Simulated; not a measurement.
# Deformation potentials of CO2 (Pa-3) by GW, part 2 of 3

Does the cheap functional get the change of gap under strain right for CO2 (Pa-3)?

A semilocal functional, HSE06 and G0W0, plane waves, PAW. Known limits of the many-body steps: not at the basis limit; coarse k mesh.

So far. Step 12 (Hydrostatic -3.0 %: G0W0): The gap on the mesh goes from 6.99 eV to 10.51 eV, a correction of +3.53 eV. Between the two edge states, bare exchange in place of the xc potential would open the gap by 10.35 eV, and correlation takes back 6.82 eV. Step 13 (Hydrostatic -3.0 %: HSE06): The gap stands +1.78 eV against PBE.

## Step 14: Uniaxial along z +4.0 %: relaxing the ions

This step: DFT, PBE, plane waves, PAW; PAW set soft_1.

The cell differs from the one that the last finished run ended in (a 5.332 → 5.497 Å, b 5.332 → 5.497 Å, c 5.332 → 5.717 Å).

The input, input.yaml:

```yaml
crystal:
  lattice:
    - [5.49707328, 0.0, 0.0]
    - [0.0, 5.49707328, 0.0]
    - [0.0, 0.0, 5.7169562112]
  atoms:
    - { symbol: C, position: [0.0, 0.0, 0.0] }
    - { symbol: C, position: [0.5, 0.0, 0.5] }
    - { symbol: C, position: [0.5, 0.5, 0.0] }
    - { symbol: C, position: [0.0, 0.5, 0.5] }
    - { symbol: O, position: [0.1226372784, 0.1226372784, 0.1226372784] }
    - { symbol: O, position: [0.3773627216, 0.8773627216, 0.6226372784] }
    - { symbol: O, position: [0.6226372784, 0.3773627216, 0.8773627216] }
    - { symbol: O, position: [0.8773627216, 0.6226372784, 0.3773627216] }
    - { symbol: O, position: [0.8773627216, 0.8773627216, 0.8773627216] }
    - { symbol: O, position: [0.6226372784, 0.1226372784, 0.3773627216] }
    - { symbol: O, position: [0.3773627216, 0.6226372784, 0.1226372784] }
    - { symbol: O, position: [0.1226372784, 0.3773627216, 0.6226372784] }
kpoints:
  mp_grid: { grid: [4, 4, 4] }
hamiltonian:
  xc: pbe
  pseudopotentials: { kind: paw, paw: { folder: soft_1 } }
scf:
  occupations: { method: fermi_dirac, width: 0.02 }
relax:
  f_tol: 0.01
```

Launch:

```
> dft run input.yaml --threads 3 --pin off --max-ram 92160MiB --backend cuda --events-out ev --progress --plain --runs-dir out --devices 1 --max-vram 13GiB
```

Run time: 8.2 s. Hardware: 1 × NVIDIA H100 80GB HBM3 (shared by 6 runs) with 3 threads of AMD EPYC 7R13 (Zen 3), shared host; peak memory 0.95 GiB; 5.2 s of CPU time.

Step by step:

| step | energy less that of the first step (eV) | largest force component (eV/Å) |
| --- | --- | --- |
| 1 | 0.0000 | 0.8964 |
| 2 | -0.0935 | 0.1282 |
| 3 | -0.0955 | 0.0060 |
| 4 | -0.0955 | 0.0060 |

Forces are held to the 8 operations that the run works with; a distortion that breaks them can't arise in this run.

The atoms that moved most (Å):

| atom | dx | dy | dz | length |
| --- | --- | --- | --- | --- |
| O8 | 0.020 | 0.017 | 0.024 | 0.036 |
| O11 | 0.020 | 0.017 | -0.024 | 0.036 |
| O5 | -0.020 | 0.017 | -0.024 | 0.036 |
| O9 | 0.020 | -0.017 | 0.024 | 0.036 |
| O6 | 0.020 | -0.017 | -0.024 | 0.036 |
| O12 | -0.020 | -0.017 | -0.024 | 0.036 |
| O10 | -0.020 | 0.017 | 0.024 | 0.036 |
| O7 | -0.020 | -0.017 | 0.024 | 0.036 |

## Step 15: Uniaxial along z +4.0 %: PBE

The input, input.yaml:

```yaml
crystal:
  lattice:
    - [5.49707328, 0.0, 0.0]
    - [0.0, 5.49707328, 0.0]
    - [0.0, 0.0, 5.7169562112]
  atoms:
    - { symbol: C, position: [0.0, 0.0, 0.0] }
    - { symbol: C, position: [0.5, 0.0, 0.5] }
    - { symbol: C, position: [0.5, 0.5, 0.0] }
    - { symbol: C, position: [0.0, 0.5, 0.5] }
    - { symbol: O, position: [0.1190031571, 0.1257737266, 0.1184433264] }
    - { symbol: O, position: [0.3809968429, 0.8742262734, 0.6184433264] }
    - { symbol: O, position: [0.6190031571, 0.3742262734, 0.8815566736] }
    - { symbol: O, position: [0.8809968429, 0.6257737266, 0.3815566736] }
    - { symbol: O, position: [0.8809968429, 0.8742262734, 0.8815566736] }
    - { symbol: O, position: [0.6190031571, 0.1257737266, 0.3815566736] }
    - { symbol: O, position: [0.3809968429, 0.6257737266, 0.1184433264] }
    - { symbol: O, position: [0.1190031571, 0.3742262734, 0.6184433264] }
kpoints:
  mp_grid: { grid: [4, 4, 4] }
  band_path:
    path:
      - [0.0, 0.0, 0.0]
      - [0.0, 0.5, 0.0]
      - [0.5, 0.5, 0.0]
      - [0.5, 0.5, 0.5]
      - [0.5, 0.0, 0.0]
    npoints: 1
hamiltonian:
  xc: pbe
  pseudopotentials: { kind: paw, paw: { folder: soft_1 } }
scf:
  occupations: { method: fermi_dirac, width: 0.02 }
  n_extra_bands: 8
output:
  eigenvalues: true
  forces: true
  stress: true
```

Wall time 7.1 s (1 × NVIDIA H100 80GB HBM3 (shared by 6 runs) with 3 threads); peak memory 0.93 GiB; 4.8 s of CPU time.

This step gave:

```yaml
pressure: 1.675 GPa
gap: 6.777 eV
valence_top_at: Γ
conduction_bottom_at: Γ
least_direct_gap: 6.777 eV
```

The gap is direct, at Γ.

## Step 16: Uniaxial along z +4.0 %: G0W0

This step: G0W0 on PBE, plane waves, PAW; PAW set soft_1.

input.yaml, the sections that differ from step 15:

```yaml
kpoints:
  mp_grid: { grid: [2, 2, 2] }
scf:
  occupations: { method: fixed }
gw:
  n_empty_bands: 624
  ecut_chi: 140
  qp_bands: [v4, c4]
  qp_kpoints: band_edges
  screening: { model: contour_deformation }
# crystal, hamiltonian: as in step 15
# output: removed
```

Run time: 14 s. Hardware: 1 × NVIDIA H100 80GB HBM3 (shared by 6 runs) with 3 threads; peak memory 1.8 GiB; 22 s of CPU time.

This step gave:

| Item | Value |
| --- | --- |
| bands summed | 656 |
| RPA ε∞ on this mesh (eigenvalues) | 1.890, 1.906, 1.916 |
| plane waves in the screening matrix | 659 |
| G0W0 gap on the mesh | 10.48 eV |
| k of the valence top | 0, 0, 0 |
| k of the conduction bottom | 0, 0, 0 |
| starting gap on the mesh | 6.776 eV |
| least direct G0W0 gap on the computed points | 10.48 eV |

The gap on the mesh goes from 6.78 eV to 10.48 eV, a correction of +3.70 eV. Between the two edge states, bare exchange in place of the xc potential would open the gap by 10.09 eV, and correlation takes back 6.39 eV.

## Step 17: Uniaxial along z +4.0 %: HSE06

This step: DFT, HSE06, plane waves, PAW; PAW set soft_1.

Edit input.yaml of step 16 so:

```diff
@@ -20,4 +20,12 @@
   mp_grid: { grid: [2, 2, 2] }
+  band_path:
+    path:
+      - [0.0, 0.0, 0.0]
+      - [0.0, 0.5, 0.0]
+      - [0.5, 0.5, 0.0]
+      - [0.5, 0.5, 0.5]
+      - [0.5, 0.0, 0.0]
+    npoints: 1
 hamiltonian:
-  xc: pbe
+  xc: hse06
   pseudopotentials: { kind: paw, paw: { folder: soft_1 } }
@@ -25,7 +33,4 @@
   occupations: { method: fixed }
-gw:
-  n_empty_bands: 624
-  ecut_chi: 140
-  qp_bands: [v4, c4]
-  qp_kpoints: band_edges
-  screening: { model: contour_deformation }
+  n_extra_bands: 8
+output:
+  eigenvalues: true
```

Run time: 12 s. Hardware: 1 × NVIDIA H100 80GB HBM3 (shared by 6 runs) with 3 threads; peak memory 1.2 GiB; 15 s of CPU time.

This step gave:

- gap: 8.518 eV
- valence top at: Γ
- conduction bottom at: Γ
- least direct gap: 8.518 eV

The gap stands +1.74 eV against PBE.

## Step 18: Biaxial in xy +3.0 %: relaxing the ions

This step: DFT, PBE, plane waves, PAW; PAW set soft_1.

The cell differs from the one that the last finished run ended in (a 5.497 → 5.662 Å, b 5.497 → 5.662 Å, c 5.717 → 5.497 Å).

The input, input.yaml:

```yaml
crystal:
  lattice:
    - [5.6619854784, 0.0, 0.0]
    - [0.0, 5.6619854784, 0.0]
    - [0.0, 0.0, 5.49707328]
  atoms:
    - { symbol: C, position: [0.0, 0.0, 0.0] }
    - { symbol: C, position: [0.5, 0.0, 0.5] }
    - { symbol: C, position: [0.5, 0.5, 0.0] }
    - { symbol: C, position: [0.0, 0.5, 0.5] }
    - { symbol: O, position: [0.1226372784, 0.1226372784, 0.1226372784] }
    - { symbol: O, position: [0.3773627216, 0.8773627216, 0.6226372784] }
    - { symbol: O, position: [0.6226372784, 0.3773627216, 0.8773627216] }
    - { symbol: O, position: [0.8773627216, 0.6226372784, 0.3773627216] }
    - { symbol: O, position: [0.8773627216, 0.8773627216, 0.8773627216] }
    - { symbol: O, position: [0.6226372784, 0.1226372784, 0.3773627216] }
    - { symbol: O, position: [0.3773627216, 0.6226372784, 0.1226372784] }
    - { symbol: O, position: [0.1226372784, 0.3773627216, 0.6226372784] }
kpoints:
  mp_grid: { grid: [4, 4, 4] }
hamiltonian:
  xc: pbe
  pseudopotentials: { kind: paw, paw: { folder: soft_1 } }
scf:
  occupations: { method: fermi_dirac, width: 0.02 }
relax:
  f_tol: 0.01
```

Wall time 7 s (1 × NVIDIA H100 80GB HBM3 (shared by 6 runs) with 3 threads); peak memory 0.94 GiB; 5.4 s of CPU time.

Step by step:

| step | energy less that of the first step (eV) | largest force component (eV/Å) |
| --- | --- | --- |
| 1 | 0.0000 | 1.2775 |
| 2 | -0.2011 | 0.1833 |
| 3 | -0.2050 | 0.0137 |
| 4 | -0.2051 | 0.0021 |

Forces are held to the 8 operations that the run works with; a distortion that breaks them can't arise in this run.

The atoms that moved most (Å):

| atom | dx | dy | dz | length |
| --- | --- | --- | --- | --- |
| O5 | -0.008 | -0.035 | 0.004 | 0.036 |
| O10 | -0.008 | -0.035 | -0.004 | 0.036 |
| O12 | -0.008 | 0.035 | 0.004 | 0.036 |
| O7 | -0.008 | 0.035 | -0.004 | 0.036 |
| O11 | 0.008 | -0.035 | 0.004 | 0.036 |
| O8 | 0.008 | -0.035 | -0.004 | 0.036 |
| O6 | 0.008 | 0.035 | 0.004 | 0.036 |
| O9 | 0.008 | 0.035 | -0.004 | 0.036 |

Final coordinates:

```cif
data_structure
_symmetry_space_group_name_H-M 'P 1'
_symmetry_Int_Tables_number 1
_cell_length_a 5.6620
_cell_length_b 5.6620
_cell_length_c 5.4971
_cell_angle_alpha 90.000
_cell_angle_beta 90.000
_cell_angle_gamma 90.000
_cell_volume 176.23
loop_
_atom_site_label
_atom_site_type_symbol
_atom_site_fract_x
_atom_site_fract_y
_atom_site_fract_z
_atom_site_occupancy
C1 C 0.00000 0.00000 0.00000 1
C2 C 0.50000 0.00000 0.50000 1
C3 C 0.50000 0.50000 0.00000 1
C4 C 0.00000 0.50000 0.50000 1
O5 O 0.12114 0.11652 0.12330 1
O6 O 0.37886 0.88348 0.62330 1
O7 O 0.62114 0.38348 0.87670 1
O8 O 0.87886 0.61652 0.37670 1
O9 O 0.87886 0.88348 0.87670 1
O10 O 0.62114 0.11652 0.37670 1
O11 O 0.37886 0.61652 0.12330 1
O12 O 0.12114 0.38348 0.62330 1
```

## Step 19: Biaxial in xy +3.0 %: PBE

The input, input.yaml:

```yaml
crystal:
  lattice:
    - [5.6619854784, 0.0, 0.0]
    - [0.0, 5.6619854784, 0.0]
    - [0.0, 0.0, 5.49707328]
  atoms:
    - { symbol: C, position: [0.0, 0.0, 0.0] }
    - { symbol: C, position: [0.5, 0.0, 0.5] }
    - { symbol: C, position: [0.5, 0.5, 0.0] }
    - { symbol: C, position: [0.0, 0.5, 0.5] }
    - { symbol: O, position: [0.1211378037, 0.1165179679, 0.1233015408] }
    - { symbol: O, position: [0.3788621963, 0.8834820321, 0.6233015408] }
    - { symbol: O, position: [0.6211378037, 0.3834820321, 0.8766984592] }
    - { symbol: O, position: [0.8788621963, 0.6165179679, 0.3766984592] }
    - { symbol: O, position: [0.8788621963, 0.8834820321, 0.8766984592] }
    - { symbol: O, position: [0.6211378037, 0.1165179679, 0.3766984592] }
    - { symbol: O, position: [0.3788621963, 0.6165179679, 0.1233015408] }
    - { symbol: O, position: [0.1211378037, 0.3834820321, 0.6233015408] }
kpoints:
  mp_grid: { grid: [4, 4, 4] }
  band_path:
    path:
      - [0.0, 0.0, 0.0]
      - [0.0, 0.5, 0.0]
      - [0.5, 0.5, 0.0]
      - [0.5, 0.5, 0.5]
      - [0.5, 0.0, 0.0]
    npoints: 1
hamiltonian:
  xc: pbe
  pseudopotentials: { kind: paw, paw: { folder: soft_1 } }
scf:
  occupations: { method: fermi_dirac, width: 0.02 }
  n_extra_bands: 8
output:
  eigenvalues: true
  forces: true
  stress: true
  write_density: true
  write_potential: true
  elf: true
  volumetric_format: npy
```

Run time: 7.5 s. Hardware: 1 × NVIDIA H100 80GB HBM3 (shared by 6 runs) with 3 threads; peak memory 0.95 GiB; 4.8 s of CPU time.

Numbers from this step:

- pressure: 1.415 GPa
- gap: 6.767 eV
- valence top at: Γ
- conduction bottom at: Γ
- least direct gap: 6.767 eV

The gap is direct, at Γ.

## Step 20: Biaxial in xy +3.0 %: G0W0

This step: G0W0 on PBE, plane waves, PAW; PAW set soft_1.

input.yaml, the sections that differ from step 19:

```yaml
kpoints:
  mp_grid: { grid: [2, 2, 2] }
scf:
  occupations: { method: fixed }
gw:
  n_empty_bands: 624
  ecut_chi: 140
  qp_bands: [v4, c4]
  qp_kpoints: band_edges
  screening: { model: contour_deformation }
# crystal, hamiltonian: as in step 19
# output: removed
```

Run time: 10 s. Hardware: 1 × NVIDIA H100 80GB HBM3 (shared by 6 runs) with 3 threads; peak memory 1.8 GiB.

Numbers from this step:

```
bands summed                                 : 656
RPA ε∞ on this mesh (eigenvalues)            : 1.873, 1.885, 1.891
plane waves in the screening matrix          : 667
G0W0 gap on the mesh                         : 10.50 eV
k of the valence top                         : 0, 0, 0
k of the conduction bottom                   : 0, 0, 0
starting gap on the mesh                     : 6.767 eV
least direct G0W0 gap on the computed points : 10.50 eV
```

The gap on the mesh goes from 6.77 eV to 10.50 eV, a correction of +3.73 eV. Between the two edge states, bare exchange in place of the xc potential would open the gap by 10.06 eV, and correlation takes back 6.33 eV.

## Step 21: Biaxial in xy +3.0 %: HSE06

This step: DFT, HSE06, plane waves, PAW; PAW set soft_1.

Edit input.yaml of step 20 so:

```diff
@@ -20,4 +20,12 @@
   mp_grid: { grid: [2, 2, 2] }
+  band_path:
+    path:
+      - [0.0, 0.0, 0.0]
+      - [0.0, 0.5, 0.0]
+      - [0.5, 0.5, 0.0]
+      - [0.5, 0.5, 0.5]
+      - [0.5, 0.0, 0.0]
+    npoints: 1
 hamiltonian:
-  xc: pbe
+  xc: hse06
   pseudopotentials: { kind: paw, paw: { folder: soft_1 } }
@@ -25,7 +33,8 @@
   occupations: { method: fixed }
-gw:
-  n_empty_bands: 624
-  ecut_chi: 140
-  qp_bands: [v4, c4]
-  qp_kpoints: band_edges
-  screening: { model: contour_deformation }
+  n_extra_bands: 8
+output:
+  eigenvalues: true
+  write_density: true
+  write_potential: true
+  elf: true
+  volumetric_format: npy
```

Wall time 11 s (1 × NVIDIA H100 80GB HBM3 (shared by 6 runs) with 3 threads); peak memory 1.1 GiB.

Numbers from this step:

- gap: 8.506 eV
- valence top at: Γ
- conduction bottom at: Γ
- least direct gap: 8.506 eV

The gap stands +1.74 eV against PBE.

## Step 22: Uniaxial along x -0.5 %: relaxing the ions

This step: DFT, PBE, plane waves, PAW; PAW set soft_1.

The cell differs from the one that the last finished run ended in (a 5.662 → 5.470 Å, b 5.662 → 5.497 Å).

The input, input.yaml:

```yaml
crystal:
  lattice:
    - [5.4695879136, 0.0, 0.0]
    - [0.0, 5.49707328, 0.0]
    - [0.0, 0.0, 5.49707328]
  atoms:
    - { symbol: C, position: [0.0, 0.0, 0.0] }
    - { symbol: C, position: [0.5, 0.0, 0.5] }
    - { symbol: C, position: [0.5, 0.5, 0.0] }
    - { symbol: C, position: [0.0, 0.5, 0.5] }
    - { symbol: O, position: [0.1226372784, 0.1226372784, 0.1226372784] }
    - { symbol: O, position: [0.3773627216, 0.8773627216, 0.6226372784] }
    - { symbol: O, position: [0.6226372784, 0.3773627216, 0.8773627216] }
    - { symbol: O, position: [0.8773627216, 0.6226372784, 0.3773627216] }
    - { symbol: O, position: [0.8773627216, 0.8773627216, 0.8773627216] }
    - { symbol: O, position: [0.6226372784, 0.1226372784, 0.3773627216] }
    - { symbol: O, position: [0.3773627216, 0.6226372784, 0.1226372784] }
    - { symbol: O, position: [0.1226372784, 0.3773627216, 0.6226372784] }
kpoints:
  mp_grid: { grid: [4, 4, 4] }
hamiltonian:
  xc: pbe
  pseudopotentials: { kind: paw, paw: { folder: soft_1 } }
scf:
  occupations: { method: fermi_dirac, width: 0.02 }
relax:
  f_tol: 0.01
```

Run time: 9.2 s. Hardware: 1 × NVIDIA H100 80GB HBM3 (shared by 6 runs) with 3 threads; peak memory 0.94 GiB; 4.6 s of CPU time.

Step by step:

| step | energy less that of the first step (eV) | largest force component (eV/Å) |
| --- | --- | --- |
| 1 | 0.0000 | 0.1205 |
| 2 | -0.0017 | 0.0121 |
| 3 | -0.0017 | 0.0002 |

Forces are held to the 8 operations that the run works with; a distortion that breaks them can't arise in this run.

(Part 2 of 3 ends here.)

[Paths, hosts, dates, memory and timing lines, banners, echoed tables and standing remarks are left out of the program output.]

[Logs are printed without paths, hosts, clocks, repeated set-up lines and the standing remarks that a program may print on its own settings, such as how far it seeks lower states.]

[Runs of the session that timed out or met a known fault of the program may be left out.]

[Cells called generated may have been cut or substituted from an entry of the Crystallography Open Database or the Materials Project.]

[Hosts, paths, dates, database ids (printed as entryN), source tags and the programs' standing remarks are cut or masked in the printed files.]
